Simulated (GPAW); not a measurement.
```xyz
3
Lattice="3.120 0.000 0.000 1.560 2.702 0.000 0.000 0.000 19.081" Properties=species:S:1:pos:R:3 subject="MoS2 sheet: optical absorption" method="DFT, LDA, plane-wave PAW (GPAW data sets), scalar-relativistic, RPA, optical limit (and 1 further level or step)" program="GPAW 26.7.0" settings_of_one_run="response mesh 24×24×1, line width 0.1 eV, local field cutoff 30 eV, cutoff 450 eV, RPA kernel, geometry relaxed" cost="2 runs, 4.2 min in all on 1 thread of Arm Neoverse V2, shared host (the runs of this entry)" notes="Values taken over the cell’s volume include its vacuum. In this version of GPAW the matrix elements of the optical limit are incomplete, which can lower ε − 1 by up to a tenth where first-row anions or d states rule, and shift it by more in d metals. Excitons and phonon-assisted transitions are missing; LDA gaps are as a rule too small, which pulls the onset down and the polarisability up." static_polarisability_along_x="6.04 Å" strongest_absorbance_peak="2.91 eV" peak_absorbance="19.5 %"
Mo    3.120    1.801    9.541
S     4.680    2.702    7.988
S     4.680    2.702   11.093
```

[Machine, clock and banner lines and Python warnings are left out of the logs.]

[Logs are printed without paths, hosts, clocks, repeated set-up lines and the standing remarks that a program may print on its own settings, such as how far it seeks lower states.]

[Hosts, paths, dates, database ids (printed as entryN), source tags and the programs' standing remarks are cut or masked in the printed files.]
